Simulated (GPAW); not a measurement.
# Sc K ELNES/XANES of Sc on a Y site in YB2 from DFT

What would an atomic-resolution core-loss or X-ray measurement see at and around this defect? System: Sc on a Y site in YB2.

Main program and level: GPAW 26.7.0; X-ray absorption from dipole matrix elements to empty bands, plane-wave PAW LDA.

### 1. Set-up

The cell holds 24 atoms: 1 Sc, 7 Y and 16 B. Cell: a = 6.608 Å, b = 6.608 Å, c = 7.693 Å, α = 90.0°, β = 90.0°, γ = 120.0°. It derives from YB2. Sc on a Y site, neutral, in a 24-site supercell of YB2.

As a file:

```xyz
24
Lattice="6.6084 0.0000 0.0000 -3.3042 5.7230 0.0000 0.0000 0.0000 7.6930" Properties=species:S:1:pos:R:3 pbc="T T T"
Sc    0.0000    0.0000    0.0000
Y     0.0000    0.0000    3.8465
Y    -1.6521    2.8615    0.0000
Y     3.3042    0.0000    0.0000
Y    -1.6521    2.8615    3.8465
Y     3.3042    0.0000    3.8465
Y     1.6521    2.8615    0.0000
Y     1.6521    2.8615    3.8465
B     1.6521    0.9538    1.9232
B     1.6521    0.9538    5.7698
B     0.0000    3.8154    1.9232
B     4.9563    0.9538    1.9232
B     0.0000    3.8154    5.7698
B     4.9563    0.9538    5.7698
B     3.3042    3.8154    1.9232
B     3.3042    3.8154    5.7698
B     0.0000    1.9077    1.9232
B     0.0000    1.9077    5.7698
B    -1.6521    4.7692    1.9232
B     3.3042    1.9077    1.9232
B    -1.6521    4.7692    5.7698
B     3.3042    1.9077    5.7698
B     1.6521    4.7692    1.9232
B     1.6521    4.7692    5.7698
```

### 2. Relaxation

The cell was built by hand, so its atoms are relaxed first: near-edge features follow bond lengths closely.

relax.py

```python
import numpy as np
from ase import Atoms
from ase.parallel import parprint, paropen
from gpaw import GPAW, PW, FermiDirac, Mixer, MixerDif, setup_paths
from ase.optimize import BFGS

atoms = Atoms('ScY7B16',
    cell=[[6.6084, 0, 0],
     [-3.3042, 5.72304228, 0],
     [0, 0, 7.693]],
    scaled_positions=[[0, 0, 0],
     [0, 0, 0.5],
     [0, 0.5, 0],
     [0.5, 0, 0],
     [0, 0.5, 0.5],
     [0.5, 0, 0.5],
     [0.5, 0.5, 0],
     [0.5, 0.5, 0.5],
     [0.3333333, 0.1666667, 0.25],
     [0.3333333, 0.1666667, 0.75],
     [0.3333333, 0.6666667, 0.25],
     [0.8333333, 0.1666667, 0.25],
     [0.3333333, 0.6666667, 0.75],
     [0.8333333, 0.1666667, 0.75],
     [0.8333333, 0.6666667, 0.25],
     [0.8333333, 0.6666667, 0.75],
     [0.1666667, 0.3333333, 0.25],
     [0.1666667, 0.3333333, 0.75],
     [0.1666667, 0.8333333, 0.25],
     [0.6666667, 0.3333333, 0.25],
     [0.1666667, 0.8333333, 0.75],
     [0.6666667, 0.3333333, 0.75],
     [0.6666667, 0.8333333, 0.25],
     [0.6666667, 0.8333333, 0.75]],
    pbc=True)
atoms.calc = GPAW(legacy_gpaw=True, mode=PW(400, force_complex_dtype=True), xc='LDA', setups={},
    kpts={'size': (3, 3, 2), 'gamma': True}, occupations=FermiDirac(0.08),
    charge=0, mixer=Mixer(0.1, 5, 50), maxiter=150,
    convergence={'density': 0.0001, 'eigenstates': 1e-6}, txt='relax.txt')
steps = []
opt = BFGS(atoms, logfile='-')
opt.attach(lambda: steps.append([atoms.get_potential_energy(), float(np.linalg.norm(atoms.get_forces(), axis=1).max())]))
done = opt.run(fmax=0.06, steps=35)
out = dict(done=bool(done), steps=steps, frac=atoms.get_scaled_positions().tolist())
import json
with paropen('out.json', 'w') as f:
    json.dump(out, f)
```

Command:

```bash
OMP_NUM_THREADS=1 mpirun -n 4 gpaw python relax.py
```

Numbers of over 12 decimals in the logs are rounded to 6 here.

What it wrote:

```text
Input parameters:
  convergence: {density: 0.0001,
                eigenstates: 1e-06}
  kpts: {gamma: True,
         size: (3, 3, 2)}
  maxiter: 150
  mixer: {backend: pulay,
          beta: 0.1,
          method: separate,
          nmaxold: 5,
          weight: 50}
  mode: {ecut: 400.0,
         force_complex_dtype: True,
         name: pw}
  occupations: {fixmagmom: False,
                name: fermi-dirac,
[...]
1    68      8.27269    1.64047
  1    69      8.27270    1.64045

Fermi level: 8.39413

No gap
No difference between direct/indirect transitions

Forces in eV/Ang:
[...]
22 B    -0.01336   -0.00771   -0.04746
 23 B    -0.01336   -0.00771    0.04746
Step     Time          Energy          fmax
BFGS:    0 00:56:21     -176.345512        0.269584
BFGS:    1 00:56:37     -176.357703        0.236712
BFGS:    2 00:57:00     -176.403496        0.049912
[key lines of the parts left out:]
Converged after 12 iterations.
Dipole moment: (-0.000000, -0.000000, 0.000000) |e|*Ang
Free energy:   -176.403496
```

It took 78 s on 4 MPI ranks of Arm Neoverse V2, shared host; peak memory 0.32 GiB.

In 2 steps the energy fell by 55 meV (energies extrapolated to zero smearing) and the largest force to 0.050 eV/Å. Atom 15 (B; the text counts from 1, the script from 0) is among those that moved most, by 0.03 Å.

### 3. Ground state of the crystal

The ground state comes first: it tells whether the system has a gap, which decides how the excited electron is treated.

scf.py

```python
import numpy as np
from ase import Atoms
from ase.parallel import parprint, paropen
from gpaw import GPAW, PW, FermiDirac, Mixer, MixerDif, setup_paths
from gpaw.test import gen
setup_paths.insert(0, '.')
gen('Sc', name='nch1s', xcname='LDA', corehole=(1, 0, 0), write_xml=True)
from gpaw.mpi import world
world.barrier()

atoms = Atoms('ScY7B16',
    cell=[[6.6084, 0, 0],
     [-3.3042, 5.72304228, 0],
     [0, 0, 7.693]],
    scaled_positions=[[0, 0, 0],
     [0, 0, 0.5],
     [0, 0.5, 0],
     [0.5, 0, 0],
     [0, 0.5, 0.5],
     [0.5, 0, 0.5],
     [0.5, 0.5, 0],
     [0.5, 0.5, 0.5],
     [0.3289672, 0.1644836, 0.2474182],
     [0.3289672, 0.1644836, 0.7525818],
     [0.3333334, 0.6666666, 0.2486617],
     [0.8355164, 0.1644836, 0.2474184],
     [0.3333334, 0.6666666, 0.7513383],
     [0.8355164, 0.1644836, 0.7525816],
     [0.8355164, 0.6710328, 0.2474182],
     [0.8355164, 0.6710328, 0.7525818],
     [0.1644836, 0.3289672, 0.2474182],
     [0.1644836, 0.3289672, 0.7525818],
     [0.1644836, 0.8355164, 0.2474184],
     [0.6666666, 0.3333334, 0.2486617],
     [0.1644836, 0.8355164, 0.7525816],
     [0.6666666, 0.3333334, 0.7513383],
     [0.6710328, 0.8355164, 0.2474182],
     [0.6710328, 0.8355164, 0.7525818]],
    pbc=True)
atoms.calc = calc = GPAW(legacy_gpaw=True, mode=PW(400, force_complex_dtype=True), xc='LDA', setups={0: 'nch1s'},
    kpts={'size': (4, 4, 3), 'gamma': True}, occupations=FermiDirac(0.05),
    charge=0, mixer=Mixer(0.1, 5, 50), maxiter=150,
    convergence={'density': 0.0001, 'eigenstates': 1e-6}, txt='scf.txt')
energy = atoms.get_potential_energy() + calc.get_reference_energy()
ef = calc.get_fermi_level()
out = dict(energy=energy, fermi=ef, forces=atoms.get_forces().tolist())
parprint(f'all-electron energy {energy:.4f} eV, Fermi level {ef:.4f} eV')
ev = np.array([[calc.get_eigenvalues(k, s) for k in range(len(calc.get_ibz_k_points()))] for s in range(calc.get_number_of_spins())])
out['homo'], out['lumo'], out['counts'] = ev[ev < ef].max(), ev[ev > ef].min(), sorted(set((ev < ef).sum((0, 2)).tolist()))
out['filled'] = (ev[:, 0] < ef).sum(1).tolist()
import json
with paropen('out.json', 'w') as f:
    json.dump(out, f)
```

Command:

```bash
OMP_NUM_THREADS=1 mpirun -n 4 gpaw python scf.py
```

What it wrote:

```text
Input parameters:
  convergence: {density: 0.0001,
                eigenstates: 1e-06}
  kpts: {gamma: True,
         size: (4, 4, 3)}
  maxiter: 150
  mixer: {backend: pulay,
          beta: 0.1,
          method: separate,
          nmaxold: 5,
          weight: 50}
  mode: {ecut: 400.0,
         force_complex_dtype: True,
         name: pw}
  occupations: {fixmagmom: False,
                name: fermi-dirac,
                width: 0.05}
  setups: {0: nch1s}

Initialize ...

[... PAW data sets ...]

Reference energy: -675258.661719  # eV

Spin-paired calculation

[... convergence settings ...]
Symmetries present (total): 4
  [... symmetry matrices ...]

48 k-points: 4 x 4 x 3 Monkhorst-Pack grid + [1/8,1/8,0.000000]
20 k-points in the irreducible part of the Brillouin zone
       k-points in crystal coordinates                weights
   0:     0.00000000    0.00000000    0.00000000          1/48
   1:     0.00000000    0.00000000    0.33333333          2/48
   2:     0.00000000    0.25000000    0.00000000          2/48
   3:     0.00000000    0.25000000    0.33333333          4/48
   4:     0.00000000    0.50000000    0.00000000          1/48
   5:     0.00000000    0.50000000    0.33333333          2/48
   6:     0.25000000   -0.25000000    0.00000000          2/48
   7:     0.25000000   -0.25000000    0.33333333          4/48
   8:     0.25000000    0.00000000    0.00000000          2/48
   9:     0.25000000    0.00000000    0.33333333          4/48
          ...
  19:     0.50000000    0.50000000    0.33333333          2/48

Wave functions: Plane wave expansion
  Cutoff energy: 400.000 eV
  Number of coefficients (min, max): 5275, 5317
  Pulay-stress correction: 0.000000 eV/Ang^3 (de/decut=0.000000)
  Using FFTW library
  Wavefunction extrapolation:
    Improved wavefunction reuse through dual PAW basis

Occupation numbers: Fermi-Dirac:
  width: 0.0500  # eV

Eigensolver
   Davidson(niter=2)

Densities:
  Coarse grid: 32*32*36 grid
  Fine grid: 64*64*72 grid
  Total Charge: 0.000000

Density mixing:
  Method: separate
  Backend: pulay
  Linear mixing parameter: 0.1
  old densities: 5
  Width of damping distribution: 1.1
  Damping of long wavelength oscillations: 50

[... Hamiltonian set-up ...]
Number of atoms: 24
Number of atomic orbitals: 168
Number of bands in calculation: 86
Number of valence electrons: 136
Bands to converge: occupied

... initialized

Initializing position-dependent things.

Density initialized from atomic densities
Creating initial wave functions:
  86 bands from LCAO basis set

          B  B    B  B
            B       B
                B       B
         Y       Y
          B       B
           Y B     Y B
            B       B
                B       B
         Y       Y
           Sc      Y

Atomic positions and initial magnetic moments

Positions:
   0 Sc     0.000000    0.000000    0.000000    ( 0.0000,  0.0000,  0.0000)
   1 Y      0.000000    0.000000    3.846500    ( 0.0000,  0.0000,  0.0000)
   2 Y     -1.652100    2.861521    0.000000    ( 0.0000,  0.0000,  0.0000)
   3 Y      3.304200    0.000000    0.000000    ( 0.0000,  0.0000,  0.0000)
   4 Y     -1.652100    2.861521    3.846500    ( 0.0000,  0.0000,  0.0000)
   5 Y      3.304200    0.000000    3.846500    ( 0.0000,  0.0000,  0.0000)
   6 Y      1.652100    2.861521    0.000000    ( 0.0000,  0.0000,  0.0000)
[...]
21 B      3.304199    1.907681    5.780046    ( 0.0000,  0.0000,  0.0000)
  22 B      1.673740    4.781696    1.903388    ( 0.0000,  0.0000,  0.0000)
  23 B      1.673740    4.781696    5.789612    ( 0.0000,  0.0000,  0.0000)

Unit cell:
           periodic     x           y           z      points  spacing
  1. axis:    yes    6.608400    0.000000    0.000000    32     0.1788
  2. axis:    yes   -3.304200    5.723042    0.000000    32     0.1788
  3. axis:    yes    0.000000    0.000000    7.693000    36     0.2137

  Lengths:   6.608400   6.608400   7.693000
  Angles:   90.000000  90.000000 120.000000

Effective grid spacing dv^(1/3) = 0.1991

iter:   1  -183.930938
iter:   2  -180.425829   -0.87  -1.04
iter:   3  -176.455086   -0.11  -1.13
iter:   4  -176.176698   -1.36  -1.60
iter:   5  -176.771508   -1.61  -1.63
iter:   6  -176.300907   -1.21  -1.55
iter:   7  -176.227031   -2.23  -2.12
iter:   8  -176.225022   -2.81  -2.47
iter:   9  -176.223195c  -3.08  -2.61
iter:  10  -176.222368c  -3.41  -2.77
iter:  11  -176.222211c  -3.76  -2.97
iter:  12  -176.222112c  -4.40  -3.18
iter:  13  -176.222099c  -4.92  -3.55
iter:  14  -176.222107c  -5.41  -3.73
iter:  15  -176.222112c  -5.98  -3.86
iter:  16  -176.222121c  -6.25c -3.98
iter:  17  -176.222118c  -6.84c -4.22c

Converged after 17 iterations.

Dipole moment: (-0.000000, -0.000000, 0.000000) |e|*Ang

Energy contributions relative to reference atoms: (reference = -675258.661719)

Kinetic:        +87.016929
Potential:      -73.490040
External:        +0.000000
XC:            -188.108818
Entropy (-ST):   -0.063188
Local:           -1.608596
SIC:             +0.000000
--------------------------
Free energy:   -176.253711
Extrapolated:  -176.222118

Showing only first 2 kpts
 Kpt  Band  Eigenvalues  Occupancy
  0    66      8.07835    1.99963
  0    67      8.07835    1.99963
  0    68      8.16597    1.99788
  0    69      8.88475    0.00108

  1    66      8.03783    1.99984
  1    67      8.03783    1.99984
  1    68      8.52316    0.85328
  1    69      8.52317    0.85322

Fermi level: 8.50839

No gap
No difference between direct/indirect transitions

Forces in eV/Ang:
  0 Sc    0.00000    0.00000    0.00000
  1 Y     0.00000    0.00000    0.00000
  2 Y     0.00000    0.00000    0.00000
  3 Y     0.00000    0.00000    0.00000
  4 Y     0.00000    0.00000    0.00000
  5 Y     0.00000    0.00000    0.00000
  6 Y     0.00000    0.00000    0.00000
[...]
21 B     0.00000   -0.00000    0.04519
 22 B    -0.00796   -0.00459   -0.05246
 23 B    -0.00796   -0.00459    0.05246
Scalar-relativistic atomic LDA calculation for Sc (Scandium, Z=21)
Core hole in 1s state (1s occupation: 2.0)
600 radial gridpoints.
|------------------------------------------------|
|------------------------------------------------|
[... the atom generator's iteration count ...]

Energy contributions:
-------------------------
Kinetic:     +767.457608
XC:           -37.092069
Potential:  -1492.606323
-------------------------
Total:       -762.240784

state      eigenvalue         ekin         rmax
-----------------------------------------------
1s^2.0 :  -161.115533   213.479235        0.048
2s^2.0 :   -17.378234    36.310250        0.284
2p^6.0 :   -14.259882    35.282801        0.232
3s^2.0 :    -2.010394     7.346128        0.926
3p^6.0 :    -1.233599     6.170333        0.967
3d^1.0 :    -0.125875     2.904225        1.096
4s^2.0 :    -0.157729     0.781674        3.069
4p^0.0 :    -0.055869     0.428549        4.035
-----------------------------------------------
(units: Bohr and Hartree)

Generating PAW setup
Kinetic energy of the core from tauc = 714.815722
Cutoffs:
rc(s)=2.320
rc(p)=2.420
rc(d)=2.260
rc(vbar)=2.260
rc(comp)=2.320
rc(nct)=2.420

Kinetic energy of the core states: 711.275779
Charge: 0.0
Core electrons: 10.0
Valence electrons: 11.0
Pseudo-core charge: 0.000003
Shape function alpha=1.858
Pseudo-electron charge 5.370589
state    eigenvalue         norm
--------------------------------
3s(2) :    -2.010394     0.485647
4s(2) :    -0.157729     0.974367
3p(6) :    -1.233599     0.308068
4p(0) :    -0.055869     0.980668
3d(1) :    -0.125875     0.602148
*d    :     0.874125
--------------------------------

Diagonalizing with gridspacing h=0.050

state   all-electron     PAW
-------------------------------
3s:      -2.010394    -2.010857
3p:      -1.233599    -1.234662
3d:      -0.125875    -0.126424
*f:                    0.063053
-------------------------------
all-electron energy -675434.8838 eV, Fermi level 8.5084 eV
```

Elapsed: 70 s, on 4 MPI ranks; peak memory 0.41 GiB.

The mesh shows no gap, so the system is treated as a metal and the core electron is put at the Fermi level (neutral cell).

### 4. Reference energy of the cell

The photon energy needs a difference of total energies, so the cell and mesh of the coming hole run are first run without a hole.

scf.py, as its differences from that of step 3:

```diff
@@ -40,3 +40,3 @@
 atoms.calc = calc = GPAW(legacy_gpaw=True, mode=PW(400, force_complex_dtype=True), xc='LDA', setups={0: 'nch1s'},
-    kpts={'size': (4, 4, 3), 'gamma': True}, occupations=FermiDirac(0.05),
+    kpts={'size': (3, 3, 2), 'gamma': True}, occupations=FermiDirac(0.1),
     charge=0, mixer=Mixer(0.1, 5, 50), maxiter=150,
```

What it wrote:

```text
Input parameters:
  convergence: {density: 0.0001,
                eigenstates: 1e-06}
  kpts: {gamma: True,
         size: (3, 3, 2)}
  maxiter: 150
  mixer: {backend: pulay,
          beta: 0.1,
          method: separate,
          nmaxold: 5,
          weight: 50}
  mode: {ecut: 400.0,
         force_complex_dtype: True,
         name: pw}
  occupations: {fixmagmom: False,
                name: fermi-dirac,
[...]
4s(2) :    -0.157729     0.974367
3p(6) :    -1.233599     0.308068
4p(0) :    -0.055869     0.980668
3d(1) :    -0.125875     0.602148
*d    :     0.874125
--------------------------------

Diagonalizing with gridspacing h=0.050

state   all-electron     PAW
-------------------------------
3s:      -2.010394    -2.010857
3p:      -1.233599    -1.234662
3d:      -0.125875    -0.126424
*f:                    0.063053
-------------------------------
all-electron energy -675434.9662 eV, Fermi level 8.4063 eV
[key lines of the parts left out:]
Converged after 16 iterations.
Dipole moment: (-0.000000, -0.000000, 0.000000) |e|*Ang
Free energy:   -176.462773
Fermi level: 8.40631
```

The job ended after 38 s (4 MPI ranks; peak memory 0.31 GiB).

Reference energy: -675434.966 eV with the cores included.

(Part 1 of 3 ends here.)

[Banner, clock and machine lines of the logs are left out without a mark of their own.]

[Logs are printed without paths, hosts, clocks, repeated set-up lines and the standing remarks that a program may print on its own settings, such as how far it seeks lower states.]

[Hosts, paths, dates, database ids (printed as entryN), source tags and the programs' standing remarks are cut or masked in the printed files.]

[Lists of maxima count a maximum above −3 eV only where it reaches 4 % of the highest in the window and stands out from its surroundings by 2 % of it (1.5 % where it reaches 55 %); shoulders and weaker maxima are passed over, and of the rest the first, up to two pre-edge ones and the few strongest are named.]
